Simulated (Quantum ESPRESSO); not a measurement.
# CrCl3: which magnetic order is lowest, part 2 of 2

A self-consistent run ends on one state, which hangs on the start. Several orders of CrCl3 are started in Quantum ESPRESSO and their energies compared.

Quantum ESPRESSO 7.5; PBEsol; plane waves with GBRV 1.5 PBEsol potentials, no spin-orbit coupling.

So far, absolute magnetization (μB): step 2 (start 1: ferro ++) 6.63.

## Step 3: Run 2, typed as antiferro +−

File pw.in:

```
&CONTROL
  calculation = 'scf'
  prefix = 'pwscf'
  outdir = './tmp'
  pseudo_dir = './pseudo'
  disk_io = 'nowf'
/
&SYSTEM
  ibrav = 0
  celldm(1) = 8
  nat = 8
  ntyp = 3
  ecutwfc = 40
  ecutrho = 280
  nbnd = 47
  occupations = 'smearing'
  smearing = 'fd'
  degauss = 0.00367493
  nspin = 2
  starting_magnetization(1) = 0.2143
  starting_magnetization(2) = -0.2143
  starting_magnetization(3) = 0
/
&ELECTRONS
  conv_thr = 1.6d-08
  electron_maxstep = 150
  mixing_beta = 0.3
/
ATOMIC_SPECIES
Cr1    51.9961 cr_pbesol_v1.5.uspp.F.UPF
Cr2    51.9961 cr_pbesol_v1.5.uspp.F.UPF
Cl     35.4500 cl_pbesol_v1.4.uspp.F.UPF
CELL_PARAMETERS alat
   0.7081878643461    0.4088724541223    1.4082561263661
  -0.7081878643461    0.4088724541223    1.4082561263661
   0.0000000000000   -0.8177449082446    1.4082561263661
ATOMIC_POSITIONS crystal
Cr1     0.3334694100    0.3334694100    0.3334694100
Cr2     0.6665305900    0.6665305900    0.6665305900
Cl      0.7189922000    0.0743753200    0.4306540800
Cl      0.9256246800    0.5693459200    0.2810078000
Cl      0.0743753200    0.4306540800    0.7189922000
Cl      0.5693459200    0.2810078000    0.9256246800
Cl      0.2810078000    0.9256246800    0.5693459200
Cl      0.4306540800    0.7189922000    0.0743753200
K_POINTS automatic
4 4 4 0 0 0
```

On the command line:

```
$ OMP_NUM_THREADS=1 mpirun -n 4 pw.x -nk 4 -in pw.in > pw.out
```

What it wrote:

```text
[banner, memory and clock lines left out]
Program PWSCF v.7.5 starts

     Message from routine setup:
     using ibrav=0 with symmetry is DISCOURAGED, use correct ibrav instead

     bravais-lattice index     =            0
     lattice parameter (alat)  =       8.0000  a.u.
     unit-cell volume          =    1252.6773 (a.u.)^3
     number of atoms/cell      =            8
     number of atomic types    =            3
     number of electrons       =        70.00
     number of Kohn-Sham states=           47
     kinetic-energy cutoff     =      40.0000  Ry
     charge density cutoff     =     280.0000  Ry
     scf convergence threshold =      1.6E-08
     mixing beta               =       0.3000
     number of iterations used =            8  plain     mixing
     Exchange-correlation= SLA  PW   PSX  PSC
                           (   1   4  10   8   0   0   0)

     celldm(1)=   8.000000  celldm(2)=   0.000000  celldm(3)=   0.000000
     celldm(4)=   0.000000  celldm(5)=   0.000000  celldm(6)=   0.000000

     crystal axes: (cart. coord. in units of alat)
               a(1) = (   0.708188   0.408872   1.408256 )
               a(2) = (  -0.708188   0.408872   1.408256 )
               a(3) = (   0.000000  -0.817745   1.408256 )

     reciprocal axes: (cart. coord. in units 2 pi/alat)
               b(1) = (  0.706027  0.407625  0.236699 )
               b(2) = ( -0.706027  0.407625  0.236699 )
               b(3) = ( -0.000000 -0.815250  0.236699 )

     PseudoPot. # 1 for Cr read from file:
     cr_pbesol_v1.5.uspp.F.UPF
     Pseudo is Ultrasoft + core correction, Zval = 14.0

     PseudoPot. # 2 for Cr read from file:
     cr_pbesol_v1.5.uspp.F.UPF
     Pseudo is Ultrasoft + core correction, Zval = 14.0

     PseudoPot. # 3 for Cl read from file:
     cl_pbesol_v1.4.uspp.F.UPF
     Pseudo is Ultrasoft + core correction, Zval =  7.0

     atomic species   valence    mass     pseudopotential
     Cr1              14.00    51.99610     Cr( 1.00)
     Cr2              14.00    51.99610     Cr( 1.00)
     Cl                7.00    35.45000     Cl( 1.00)

     Starting magnetic structure
     atomic species   magnetization
     Cr1             0.214
     Cr2            -0.214
     Cl              0.000

      3 Sym. Ops. (no inversion) found

   Cartesian axes

     site n.     atom                  positions (alat units)
         1        Cr1    tau(   1) = (  -0.0000000   0.0000000   1.4088310  )
         2        Cr2    tau(   2) = (  -0.0000000   0.0000000   2.8159374  )
         3        Cl     tau(   3) = (   0.4565099  -0.0277791   1.7237359  )
         4        Cl     tau(   4) = (   0.2523123   0.3814596   2.5010325  )
         5        Cl     tau(   5) = (  -0.2523123  -0.3814596   1.7237359  )
         6        Cl     tau(   6) = (   0.2041976  -0.4092387   2.5010325  )
         7        Cl     tau(   7) = (  -0.4565099   0.0277791   2.5010325  )
         8        Cl     tau(   8) = (  -0.2041976   0.4092387   1.7237359  )

     number of k points=    14  Fermi-Dirac smearing, width (Ry)=  0.0037
                       cart. coord. in units 2pi/alat
        k(    1) = (   0.0000000   0.0000000   0.0000000), wk =   0.0156250
        k(    2) = (  -0.0000000  -0.2038125   0.0591748), wk =   0.0937500
        k(    3) = (   0.0000000   0.4076251  -0.1183497), wk =   0.0468750
        k(    4) = (  -0.1765068  -0.1019063   0.1183497), wk =   0.0937500
        k(    5) = (  -0.1765068   0.5095313  -0.0591748), wk =   0.0937500
        [... 9 further k-points ...]

     Dense  grid:    99037 G-vectors     FFT dimensions: (  72,  72,  72)

     Smooth grid:    42879 G-vectors     FFT dimensions: (  54,  54,  54)

     Check: negative core charge=   -0.000003
     Generating pointlists ...
     new r_m :   0.2291 (alat units)  1.8324 (a.u.) for type    1
     new r_m :   0.2291 (alat units)  1.8324 (a.u.) for type    2
     new r_m :   0.2291 (alat units)  1.8324 (a.u.) for type    3

     Initial potential from superposition of free atoms

     starting charge      67.9999, renormalised to      70.0000

     negative rho (up, down):  4.799E-02 4.799E-02
     Starting wfcs are   44 randomized atomic wfcs +    3 random wfcs

     Self-consistent Calculation

     iteration #  1     ecut=    40.00 Ry     beta= 0.30
     Davidson diagonalization with overlap
     ethr =  1.00E-02,  avg # of iterations =  5.2

     Threshold (ethr) on eigenvalues was too large:
     Diagonalizing with lowered threshold

     Davidson diagonalization with overlap
     ethr =  4.75E-04,  avg # of iterations =  2.1

     negative rho (up, down):  4.707E-02 4.707E-02

     total energy              =    -550.60100526 Ry
     estimated scf accuracy    <       0.40627265 Ry

     total magnetization       =     0.00 Bohr mag/cell
     absolute magnetization    =     6.15 Bohr mag/cell

     iteration #  2     ecut=    40.00 Ry     beta= 0.30
     Davidson diagonalization with overlap
     ethr =  5.80E-04,  avg # of iterations =  2.0

     negative rho (up, down):  4.628E-02 4.628E-02

     total energy              =    -550.61930830 Ry
     estimated scf accuracy    <       0.10513835 Ry

     total magnetization       =    -0.00 Bohr mag/cell
     absolute magnetization    =     6.36 Bohr mag/cell

     [... further iterations left out ...]

     iteration # 12     ecut=    40.00 Ry     beta= 0.30
     Davidson diagonalization with overlap
     ethr =  2.08E-10,  avg # of iterations =  2.0

     negative rho (up, down):  4.783E-02 4.783E-02

     total energy              =    -550.65307860 Ry
     estimated scf accuracy    <       0.00000002 Ry

     total magnetization       =     0.00 Bohr mag/cell
     absolute magnetization    =     6.46 Bohr mag/cell

     iteration # 13     ecut=    40.00 Ry     beta= 0.30
     Davidson diagonalization with overlap
     ethr =  2.50E-11,  avg # of iterations =  3.3

     negative rho (up, down):  4.783E-02 4.783E-02

     Magnetic moment per site  (integrated on atomic sphere of radius R)
     atom   1 (R=0.229)  charge= 11.7289  magn=  2.6210
     atom   2 (R=0.229)  charge= 11.7289  magn= -2.6210
     atom   3 (R=0.229)  charge=  5.0862  magn=  0.0002
     atom   4 (R=0.229)  charge=  5.0862  magn= -0.0002
     atom   5 (R=0.229)  charge=  5.0862  magn=  0.0002
     atom   6 (R=0.229)  charge=  5.0862  magn= -0.0002
     atom   7 (R=0.229)  charge=  5.0862  magn= -0.0002
     atom   8 (R=0.229)  charge=  5.0862  magn=  0.0002

     End of self-consistent calculation

     [... lines left out ...]
     the Fermi energy is     4.5086 ev

!    total energy              =    -550.65307883 Ry
     estimated scf accuracy    <       0.00000001 Ry
     smearing contrib. (-TS)   =      -0.00000000 Ry
     internal energy E=F+TS    =    -550.65307882 Ry

     The total energy is F=E-TS. E is the sum of the following terms:
     one-electron contribution =    -381.11939230 Ry
     hartree contribution      =     210.58363122 Ry
     xc contribution           =    -100.56024175 Ry
     ewald contribution        =    -279.55707599 Ry

     total magnetization       =    -0.00 Bohr mag/cell
     absolute magnetization    =     6.46 Bohr mag/cell

     convergence has been achieved in  13 iterations
```

Run time: 69 s. Hardware: 4 MPI ranks of Intel Xeon Platinum 8488C (Sapphire Rapids), shared host; peak memory 0.98 GiB; 4.5 min of CPU time.

Spin moment in the atom's sphere by atom:

| atom | spin moment in the atom's sphere (μB) |
| --- | --- |
| Cr1 | 2.62 |
| Cr2 | -2.62 |
| Cl3 | 0.00 |
| Cl4 | 0.00 |
| Cl5 | 0.00 |
| Cl6 | 0.00 |
| Cl7 | 0.00 |
| Cl8 | 0.00 |

Read from the output:

- smearing term TS: 5.62e-8 eV
- magnetization: 0 μB
- absolute magnetization: 6.457 μB
- final state: antiferromagnetic

## Step 4: Ranking

An order is kept where moments of 0.15 μB or more survive with the typed signs; meshes match where a doubled cell samples the same k points as the first cell.

Orders:

```csv
start,final state,typed order kept,energy over the lowest (meV a seeded atom),largest site moment (μB),net moment (μB a cell of the first run),mesh matched,CPU time (s)
ferro ++,ferromagnetic,yes,0,2.673,6,yes,301.7
antiferro +-,antiferromagnetic,yes,11.9,2.621,0,yes,272.9
```

## Step 5: What came out

```json
{"lowest state found": "ferromagnetic (from ferro ++)", "largest site moment": "2.67 μB", "next state with moments": "antiferromagnetic, 11.9 meV a seeded atom higher"}
```

**Reading.** Only these 2 starts were compared; other wavevectors, canted and longer-period orders were not. No Hubbard term acts here. In such compounds local and semilocal functionals without one often delocalise the d electrons, and can shrink or lose moments and miss the size, sign and order of the couplings.

[Logs and program files are shortened in this print: banners, set-up blocks, solver, clock and traceback lines can be left out without a mark of their own.]

[Logs are printed without paths, hosts, clocks, repeated set-up lines and the standing remarks that a program may print on its own settings, such as how far it seeks lower states.]

[Hosts, paths, dates, database ids (printed as entryN), source tags and the programs' standing remarks are cut or masked in the printed files.]

[Where a cell is said to come from a database of computed structures, the database is the Materials Project.]
